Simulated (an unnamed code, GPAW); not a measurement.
# TiSeS (model structure) sheet: optical absorption, part 2 of 2

Aim: how much light one layer of TiSeS (model structure) absorbs, and at which energies. The cell was made here by substitution or stacking, whether or not such a phase is known. The cell is first relaxed with the unnamed code.

GPAW 26.7.0; DFT, revPBE, plane-wave PAW (GPAW data sets), scalar-relativistic, RPA, optical limit.

So far: Starting point; Relaxation.

## 3. Ground state

The self-consistent density comes first; it also tells whether there is a gap, which decides the occupations and the need for a Drude term.

This step: DFT, revPBE, plane-wave PAW (GPAW data sets), scalar-relativistic, ground state (GPAW 26.7.0).

The cell differs from the one that the last finished run ended in (c 29.722 → 19.064 Å).

gs.py

```python
from ase import Atoms
from ase.dft.bandgap import bandgap
from gpaw import GPAW, PW, FermiDirac

atoms = Atoms(['Se', 'Ti', 'S'],
              cell=[[3.50206318, 0.00000000, 0.00000000],
                    [-1.75103159, 3.03287568, 0.00000000],
                    [0.00000000, 0.00000000, 19.06444160]],
              scaled_positions=[[0.66666667, 0.33333333, 0.42207335],
                                [0.33333333, 0.66666667, 0.50760521],
                                [1.00000000, 1.00000000, 0.57792665]],
              pbc=[True, True, False])
atoms.calc = GPAW(mode=PW(500), xc='revPBE', kpts={'size': (7, 7, 1), 'gamma': True},
                  occupations=FermiDirac(0.05), maxiter=150, txt='gs.txt')
print('energy (eV)', atoms.get_potential_energy())
print('Fermi level (eV)', atoms.calc.get_fermi_level())
print('valence electrons', atoms.calc.get_number_of_electrons())
print('gap (eV)', bandgap(atoms.calc, output=None)[0])
print('direct gap (eV)', bandgap(atoms.calc, direct=True, output=None)[0])
atoms.calc.write('gs.gpw')
```

Run with:

```sh
$ OMP_NUM_THREADS=1 python gs.py
```

Numbers of over 12 decimals in the logs are rounded to 6 here.

The log of the run:

```text
__  _  _
 | _ |_)|_||  |
 |__||  | ||/\| - 26.7.0

Versions:
  Python: 3.12.14
  ASE:    3.29.0
  Numpy:  2.5.5
  Scipy:  1.18.1
  Libxc:  7.0.0

Input parameters:
  mode=PW(ecut=500.0),
  kpts=MonkhorstPack(size=(7, 7, 1), gamma=True),
  maxiter=150,
  occupations=Occupations(name='fermi-dirac', width=0.05, fixmagmom=False),
  xc=XC(name='revPBE')

Diagonalizing LCAO Hamiltonian
Converting LCAO to pw mode

             S

        Ti

           Se

Atoms  # Å, Bohr magnetons
|   | symbol |         x |        y |         z |    initial magnetic moments |
| 0 |     Se |  1.751032 | 1.010959 |  8.046593 | ( 0.0000,  0.0000,  0.0000) |
| 1 |     Ti | -0.000000 | 2.021917 |  9.677210 | ( 0.0000,  0.0000,  0.0000) |
| 2 |      S |  1.751032 | 3.032876 | 11.017849 | ( 0.0000,  0.0000,  0.0000) |

Unit cell  # Å
| periodic |         x |        y |         z |   lengths |     angles |
|      yes |  3.502063 | 0.000000 |  0.000000 |  3.502063 |  90.000000 |
|      yes | -1.751032 | 3.032876 |  0.000000 |  3.502063 |  90.000000 |
|       no |  0.000000 | 0.000000 | 19.064442 | 19.064442 | 120.000000 |

Number of symmetries: 6
Symmetry operations  # r_c * U_cc + t_c -> r_c
|   | kind |            matrix            |
| 0 |  σ   |  1, 1, 0,  0,-1, 0,  0, 0, 1 |
| 1 |  E   |  1, 0, 0,  0, 1, 0,  0, 0, 1 |
| 2 |  C3  |  0, 1, 0, -1,-1, 0,  0, 0, 1 |
| 3 |  σ   |  0,-1, 0, -1, 0, 0,  0, 0, 1 |
| 4 |  σ   | -1, 0, 0,  1, 1, 0,  0, 0, 1 |
| 5 |  C3  | -1,-1, 0,  1, 0, 0,  0, 0, 1 |

BZ-sampling:
  Number of BZ points: 49
  Number of IBZ points: 8

  Monkhorst-Pack size: [7, 7, 1]
  Monkhorst-Pack shift: [0, 0, 0]

K-points  # in reciprocal-cell coordinates
|   |                                coordinates |     weight |
| 0 | (  0.00000000,   0.00000000,   0.00000000) | 0.02040816 |
| 1 | (  0.14285714,   0.00000000,   0.00000000) | 0.12244898 |
| 2 | (  0.28571429,  -0.14285714,   0.00000000) | 0.12244898 |
| 3 | (  0.28571429,   0.00000000,   0.00000000) | 0.12244898 |
| 4 | (  0.42857143,  -0.14285714,   0.00000000) | 0.24489796 |
| 5 | (  0.42857143,   0.00000000,   0.00000000) | 0.12244898 |
| 6 | (  0.42857143,   0.28571429,   0.00000000) | 0.12244898 |
| 7 | (  0.42857143,   0.42857143,   0.00000000) | 0.12244898 |

Plane wave coefficients: 5175
Cutoff: 500.0 eV

Spin-components: 1 (collinear spins)
Bands:           19
Projectors:      16
Spin-degeneracy: 2
Datatype:        complex128

Parallelization:
  kpt:    1
  domain: 1
  band:   1

Density:
  Valence electrons: 24.0
  Components: 1
  Grid points: [ 20  20 100]
  Charge: 0.0  # |e|

Potential:
  Grid points: [ 20  20 100]

species:
  Se:
    name:    Selenium
    id:
    Z:       34.0
    valence: 6
    core:    28
    charge:  0.0  # [|e|]
    compensation charges:
      type: gauss
      rc: 0.27  # [Å]
      lmax: 2
    cutoffs:
      filter: 1.77  # [Å]
      core: 2.67  # [Å]
    projectors
    | kind |    occ | energy [eV] | rcut [Å] |
    |   4s |  2.000 |     -17.218 |    0.847 |
    |   4p |  4.000 |      -6.473 |    1.005 |
    |    s |        |       9.994 |    0.847 |
    |    p |        |      20.738 |    1.005 |
    |    d |        |       0.000 |    0.847 |

    Using partial waves for Se as LCAO basis

  Ti:
    name:    Titanium
    id:
    Z:       22.0
    valence: 12
    core:    10
    charge:  0.0  # [|e|]
    compensation charges:
      type: gauss
      rc: 0.38  # [Å]
      lmax: 2
    cutoffs:
      filter: 2.23  # [Å]
      core: 1.02  # [Å]
    projectors
    | kind |    occ | energy [eV] | rcut [Å] |
    |   3s |  2.000 |     -62.686 |    1.270 |
    |   4s |  2.000 |      -4.427 |    1.270 |
    |   3p |  6.000 |     -38.877 |    1.058 |
    |   4p |  0.000 |      -1.455 |    1.058 |
    |   3d |  2.000 |      -4.209 |    1.058 |
    |    d |        |      23.002 |    1.058 |

    Using partial waves for Ti as LCAO basis

  S:
    name:    Sulfur
    id:
    Z:       16.0
    valence: 6
    core:    10
    charge:  0.0  # [|e|]
    compensation charges:
      type: gauss
      rc: 0.24  # [Å]
      lmax: 2
    cutoffs:
      filter: 1.77  # [Å]
      core: 1.66  # [Å]
    projectors
    | kind |    occ | energy [eV] | rcut [Å] |
    |   3s |  2.000 |     -17.230 |    0.974 |
    |   3p |  4.000 |      -6.978 |    0.979 |
    |    s |        |       9.981 |    0.974 |
    |    p |        |      20.234 |    0.979 |
    |    d |        |       0.000 |    0.900 |

    Using partial waves for S as LCAO basis

Reference energy: -100195.979865  # eV

eigensolver:
  PPCG
  Converge bands: occupied
  niter=2

density mixing:
  MSR1-Mixer
  Pratt-step length: 0.05
  Maximum mixing coefficient: 0.75
  Old densities: 10
  SVD Regularization: 0.005
  Good broyden scale: 1.0
  Trust region scale: 1.0
  Backstep threshold: 4.0
  History deletion threshold: 6.0
  Fourier metric: weight=20.0, sigma=0.015

occupation numbers:
  Fermi-Dirac:
    width: 0.0500  # eV

poisson solver:
  ecut: 4000.0  # eV

xc functional:
  name: revPBE with 2 nearest neighbor stencil

convergence criteria:
- Maximum [total energy] change in last 3 cyles: 0.0005 eV / valence electron
- Maximum integral of absolute [dens]ity change: 0.0001 electrons / valence electron
- Maximum integral of absolute [eigenst]ate change: 4e-08 eV^2 / valence electron
maximum number of iterations: 150

SCF iterations
|iter     |      energy | eigst |  dens |
|iter:   1||  -17.642819 | +0.01 |       |
|iter:   2||  -17.424954 | -1.79 | -1.06 |
|iter:   3||  -17.017761 | -1.49 | -1.13 |
|iter:   4||  -17.065291 | -1.93 | -1.49 |
|iter:   5||  -17.025795 | -2.04 | -1.61 |
|iter:   6||  -17.022637 | -3.05 | -1.83 |
|iter:   7||  -17.021933c| -3.81 | -2.50 |
|iter:   8||  -17.021885c| -4.71 | -2.95 |
|iter:   9||  -17.021889c| -5.24 | -3.43 |
|iter:  10||  -17.021890c| -5.88 | -4.21c|
|iter:  11||  -17.021890c| -6.27 | -4.71c|
|iter:  12||  -17.021890c| -6.76 | -5.36c|
|iter:  13||  -17.021890c| -7.12 | -5.94c|
|iter:  14||  -17.021890c| -7.45c| -6.27c|

Converged in 14 steps
Energy contributions relative to reference atoms: (reference = -100195.979865)

Energy contributions:
  Kinetic:          20.191254
  Coulomb:         -22.717021
  Zero:              0.059114
  External:          0.000000
  Xc:              -14.550861
  Entropy:          -0.008752
  Spinorbit:         0.000000
  ----------------------------
  Free energy:     -17.026266
  Extrapolated:    -17.021890

dipole moment: (-17.039242, 9.837626, -0.007121)  # |e|*Ang

Fermi level: -1.829
Eigenvalues  # (at kpt = [0.000, 0.000, 0.000])
| band index |      eig [eV] | occ [0-2] |
|          0 |       -59.739 |     2.000 |
|        ... |               |           |
|          2 |       -35.892 |     2.000 |
|          3 |       -35.892 |     2.000 |
|          4 |       -15.459 |     2.000 |
|          5 |       -14.431 |     2.000 |
|          6 |        -6.401 |     2.000 |
|          7 |        -4.583 |     2.000 |
|          8 |        -4.583 |     2.000 |
|          9 |        -3.382 |     2.000 |
|         10 |        -1.618 |     0.029 |
|         11 |        -1.618 |     0.029 |
|         12 |        -1.467 |     0.001 |
|         13 |        -1.467 |     0.001 |
|         14 |        -0.873 |     0.000 |
|         15 |         1.534 |     0.000 |
|         16 |         1.534 |     0.000 |
|         17 |         2.811 |     0.000 |
|         18 |         3.212 |     0.000 |

No gap
No difference between direct/indirect transitions
vacuum-level: 3.524  # V

--- standard output ---
energy (eV) -17.021890
Fermi level (eV) -1.828613
valence electrons 24.0
gap (eV) 0.0
direct gap (eV) 0.0
```

Numbers from this step:

```
energy       : -17.02 eV
Fermi energy : -1.829 eV
electrons    : 24
```

There are states at the Fermi level within the smearing, so the occupations stay smeared and the carriers get a Drude term.

## 4. Bands for the response

At the fixed density, many empty bands are solved on the mesh of the response, since the spectrum sums over them.

This step: DFT, revPBE, plane-wave PAW (GPAW data sets), scalar-relativistic, bands at fixed density (GPAW 26.7.0).

nscf.py

```python
from ase.dft.bandgap import bandgap
from gpaw import GPAW, FermiDirac

calc = GPAW('gs.gpw').fixed_density(kpts={'size': (24, 24, 1), 'gamma': True}, nbands=54, convergence={'bands': 48},
                                    occupations=FermiDirac(0.05), txt='nscf.txt')
print('gap (eV)', bandgap(calc, output=None)[0])
print('direct gap (eV)', bandgap(calc, direct=True, output=None)[0])
print('top band over the Fermi level (eV)', min(calc.get_eigenvalues(kpt=k)[47] for k in range(len(calc.get_ibz_k_points()))) - calc.get_fermi_level())
calc.write('full.gpw', mode='all')
```

Run with:

```sh
$ OMP_NUM_THREADS=1 python nscf.py
```

The log of the run:

```text
Diagonalizing LCAO Hamiltonian
Converting LCAO to pw mode
convergence criteria:
- Maximum integral of absolute [eigenst]ate change: 4e-08 eV^2 / valence electron
maximum number of iterations: 150

SCF iterations
|iter     |      energy | eigst |  dens |
|iter:   1||             | +3.49 |       |
|iter:   2||             | +2.09 |       |
|iter:   3||             | +1.17 |       |
|iter:   4||             | +0.05 |       |
|iter:   5||             | -0.94 |       |
|iter:   6||             | -1.82 |       |
|iter:   7||             | -2.64 |       |
|iter:   8||             | -3.39 |       |
|iter:   9||             | -4.12 |       |
|iter:  10||             | -4.78 |       |
|iter:  11||             | -5.42 |       |
|iter:  12||             | -5.97 |       |
|iter:  13||             | -6.44 |       |
|iter:  14||             | -6.85 |       |
|iter:  15||             | -7.21 |       |
|iter:  16||             | -7.58c|       |
SCF steps: 16
  __  _  _
 | _ |_)|_||  |
 |__||  | ||/\| - 26.7.0

Versions:
  Python: 3.12.14
  ASE:    3.29.0
  Numpy:  2.5.5
  Scipy:  1.18.1
  Libxc:  7.0.0

Input parameters:
  mode=PW(ecut=500.0),
  convergence={'bands': 48},
  gpts=array([ 20,  20, 100]),
  kpts=MonkhorstPack(size=(24, 24, 1), gamma=True),
  maxiter=150,
  nbands=54,
  occupations=Occupations(name='fermi-dirac', width=0.05, fixmagmom=False),
  parallel={},
  xc=XC(name='revPBE')

--- standard output ---
gap (eV) 0.0
direct gap (eV) 0.0
top band over the Fermi level (eV) 17.224921
```

## 5. Dielectric function, RPA

Transitions between filled and empty bands, summed over the zone, give the optical response, so mesh, band count and broadening shape it.

The induced potential is part of this response.

This step: DFT, revPBE, plane-wave PAW (GPAW data sets), scalar-relativistic, RPA, optical limit (GPAW 26.7.0).

df.py

```python
from gpaw.response.df import DielectricFunction

df = DielectricFunction('full.gpw', frequencies={'type': 'nonlinear', 'domega0': 0.03, 'omega2': 8},
                        ecut=50,
                        eta=0.05,
                        nbands=48,
                        truncation='2D',
                        rate=0.2,
                        txt='df.txt')
for direction in ['x', 'z']:
    df.get_polarizability(xc='RPA', direction=direction, filename=f'df_{direction}.csv')
```

Run with:

```sh
$ OMP_NUM_THREADS=1 python df.py
```

The log of the run:

```text
Using integrator: PointIntegrator
NonLinearFrequencyDescriptor(from 0.000 to 79.533 eV, 519 points)
Nonperiodic BCs:  [False False  True]
Using integrator: PointIntegrator
NonLinearFrequencyDescriptor(from 0.000 to 79.533 eV, 519 points)
Nonperiodic BCs:  [False False  True]
Using integrator: PointIntegrator

Calculating chi0 body with:
    Ground state adapter containing:
    Number of spins: 1
    Number of kpoints: 576
    Number of irreducible kpoints: 61
    Number of completely occupied states: 10
    Number of partially occupied states: 14

    Linear response parametrization:
    q_c: [0.0, 0.0, 0.0]
    Number of frequency points: 519
    Planewave cutoff: 50.0
    Number of bands: 48
    Number of planewaves: 153
    Broadening (eta): 0.05

Integrating chi0 body.

Symmetries of q_c:
    Direct symmetries (Uq -> q): 6
    Indirect symmetries (TUq -> q): 6
In total 12 allowed symmetries.

61 groups of equivalent kpoints. 89.409722% reduction.

Integral kind: spectral function

Calculating chi0 optical extensions with:
    Ground state adapter containing:
    Number of spins: 1
    Number of kpoints: 576
    Number of irreducible kpoints: 61
    Number of completely occupied states: 10
    Number of partially occupied states: 14

    Linear response parametrization:
    Number of frequency points: 519
    Planewave cutoff: 50.0
    Number of bands: 48
    Number of planewaves: 153
    Broadening (eta): 0.05
Integrating chi0 head and wings.

Symmetries of q_c:
    Direct symmetries (Uq -> q): 6
    Indirect symmetries (TUq -> q): 6
In total 12 allowed symmetries.

61 groups of equivalent kpoints. 89.409722% reduction.

Integral kind: spectral function wings

Calculating drude chi0 with:
    Number of frequency points:519
    Plasma frequency decay rate: 0.2 eV

    Ground state adapter containing:
    Number of spins: 1
    Number of kpoints: 576
    Number of irreducible kpoints: 61
    Number of completely occupied states: 10
    Number of partially occupied states: 14

Symmetries of q_c:
    Direct symmetries (Uq -> q): 6
    Indirect symmetries (TUq -> q): 6
In total 12 allowed symmetries.

61 groups of equivalent kpoints. 89.409722% reduction.

Integral kind: intraband
Plasma frequency:
[[1.17+0.j 0.  -0.j 0.  -0.j]
 [0.  -0.j 1.17+0.j 0.  -0.j]
 [0.  -0.j 0.  -0.j 0.  +0.j]]
```

The absorbance of the free sheet, E ∥ x has structure finer than the step of the table below, so its rows give means over 0.5 eV, whole bins alone (the curve runs from 0.619 to 17.2 eV). Peaks (eV: height): 1.31: 13.6, 1.49: 14.7, 3.81: 13.4, 4.24: 12.0, 5.42: 10.3, 8.96: 10.4, 10.10: 11.5.

Sum at mesh points, not converged in k. The absorbance of the free sheet, E ∥ x by photon energy; means over each step:

| photon energy (eV) | absorbance of the free sheet, E ∥ x (%) |
| --- | --- |
| 1.0 | 5.87 |
| 1.5 | 9.54 |
| 2.0 | 4.06 |
| 2.5 | 4.96 |
| 3.0 | 5.55 |
| 3.5 | 8.70 |
| 4.0 | 11.6 |
| 4.5 | 11.5 |
| 5.0 | 8.63 |
| 5.5 | 7.91 |
| 6.0 | 5.20 |
| 6.5 | 3.63 |
| 7.0 | 3.32 |
| 7.5 | 6.25 |
| 8.0 | 5.11 |
| 8.5 | 6.91 |
| 9.0 | 9.12 |
| 9.5 | 8.80 |
| 10.0 | 10.0 |
| 10.5 | 9.38 |
| 11.0 | 7.32 |
| 11.5 | 6.53 |
| 12.0 | 6.53 |
| 12.5 | 7.04 |
| 13.0 | 5.92 |
| 13.5 | 6.07 |
| 14.0 | 6.39 |
| 14.5 | 5.59 |
| 15.0 | 5.23 |
| 15.5 | 4.08 |
| 16.0 | 3.69 |
| 16.5 | 4.78 |

The Im polarisability per area has structure finer than the step of the table below, so its rows give means over 0.5 eV, whole bins alone (the curve runs from 0.619 to 17.2 eV). Peaks (eV: height): E ∥ x 0.75: 13.4, 1.01: 11.5, 1.31: 18.9, 1.49: 18.3, 3.81: 6.42; E ∥ z 7.97: 0.234, 12.10: 0.266, 16.54: 0.449.

Sum at mesh points, not converged in k. Table of Im polarisability per area by photon energy; means over each step:

| photon energy (eV) | E ∥ x (Å) | E ∥ z (Å) |
| --- | --- | --- |
| 1.0 | 9.75 | 3.4e-4 |
| 1.5 | 11.8 | 8.7e-4 |
| 2.0 | 3.39 | 0.00169 |
| 2.5 | 3.27 | 0.00676 |
| 3.0 | 3.08 | 0.00526 |
| 3.5 | 4.28 | 0.00564 |
| 4.0 | 5.19 | 0.00853 |
| 4.5 | 4.58 | 0.00867 |
| 5.0 | 3.00 | 0.00978 |
| 5.5 | 2.48 | 0.0112 |
| 6.0 | 1.44 | 0.0321 |
| 6.5 | 0.915 | 0.0641 |
| 7.0 | 0.768 | 0.0622 |
| 7.5 | 1.40 | 0.0743 |
| 8.0 | 1.06 | 0.148 |
| 8.5 | 1.37 | 0.0809 |
| 9.0 | 1.76 | 0.0632 |
| 9.5 | 1.60 | 0.0736 |
| 10.0 | 1.76 | 0.118 |
| 10.5 | 1.56 | 0.144 |
| 11.0 | 1.13 | 0.155 |
| 11.5 | 0.957 | 0.198 |
| 12.0 | 0.915 | 0.235 |
| 12.5 | 0.955 | 0.196 |
| 13.0 | 0.761 | 0.187 |
| 13.5 | 0.753 | 0.168 |
| 14.0 | 0.767 | 0.163 |
| 14.5 | 0.643 | 0.179 |
| 15.0 | 0.579 | 0.260 |
| 15.5 | 0.432 | 0.270 |
| 16.0 | 0.376 | 0.337 |
| 16.5 | 0.478 | 0.418 |

## 6. Outcome

In words: At this level (revPBE, RPA) the TiSeS sheet is metallic or nearly so and absorbs 3.7 % of green light at normal incidence. The carriers' damping of 0.2 eV is typed, not computed; it shapes the response at the lowest energies. The run has no spin polarisation; magnetic order or correlation, untested here, could change the spectrum. The curves end at 17 eV, about where the summed bands run out. GPAW gives the polarisability directly, with the Coulomb interaction cut off across the sheet. In this version of GPAW the matrix elements of the optical limit are incomplete, which can lower ε − 1 by up to a tenth where first-row anions or d states rule, and shift it by more in d metals. GPAW's carrier term has the form −ωp²/(ω + i·rate)², which damps like twice the rate and fails at low energy, so the curves leave the lowest energies out. The sum runs over mesh points 0.09 Å⁻¹ apart with no interpolation, so peaks are partly noise of the mesh, and the Drude plasma energy, a sum over the Fermi surface, isn't converged.

[Machine, clock and banner lines and Python warnings are left out of the logs.]

[Logs are printed without paths, hosts, clocks, repeated set-up lines and the standing remarks that a program may print on its own settings, such as how far it seeks lower states.]

[Hosts, paths, dates, database ids (printed as entryN), source tags and the programs' standing remarks are cut or masked in the printed files.]
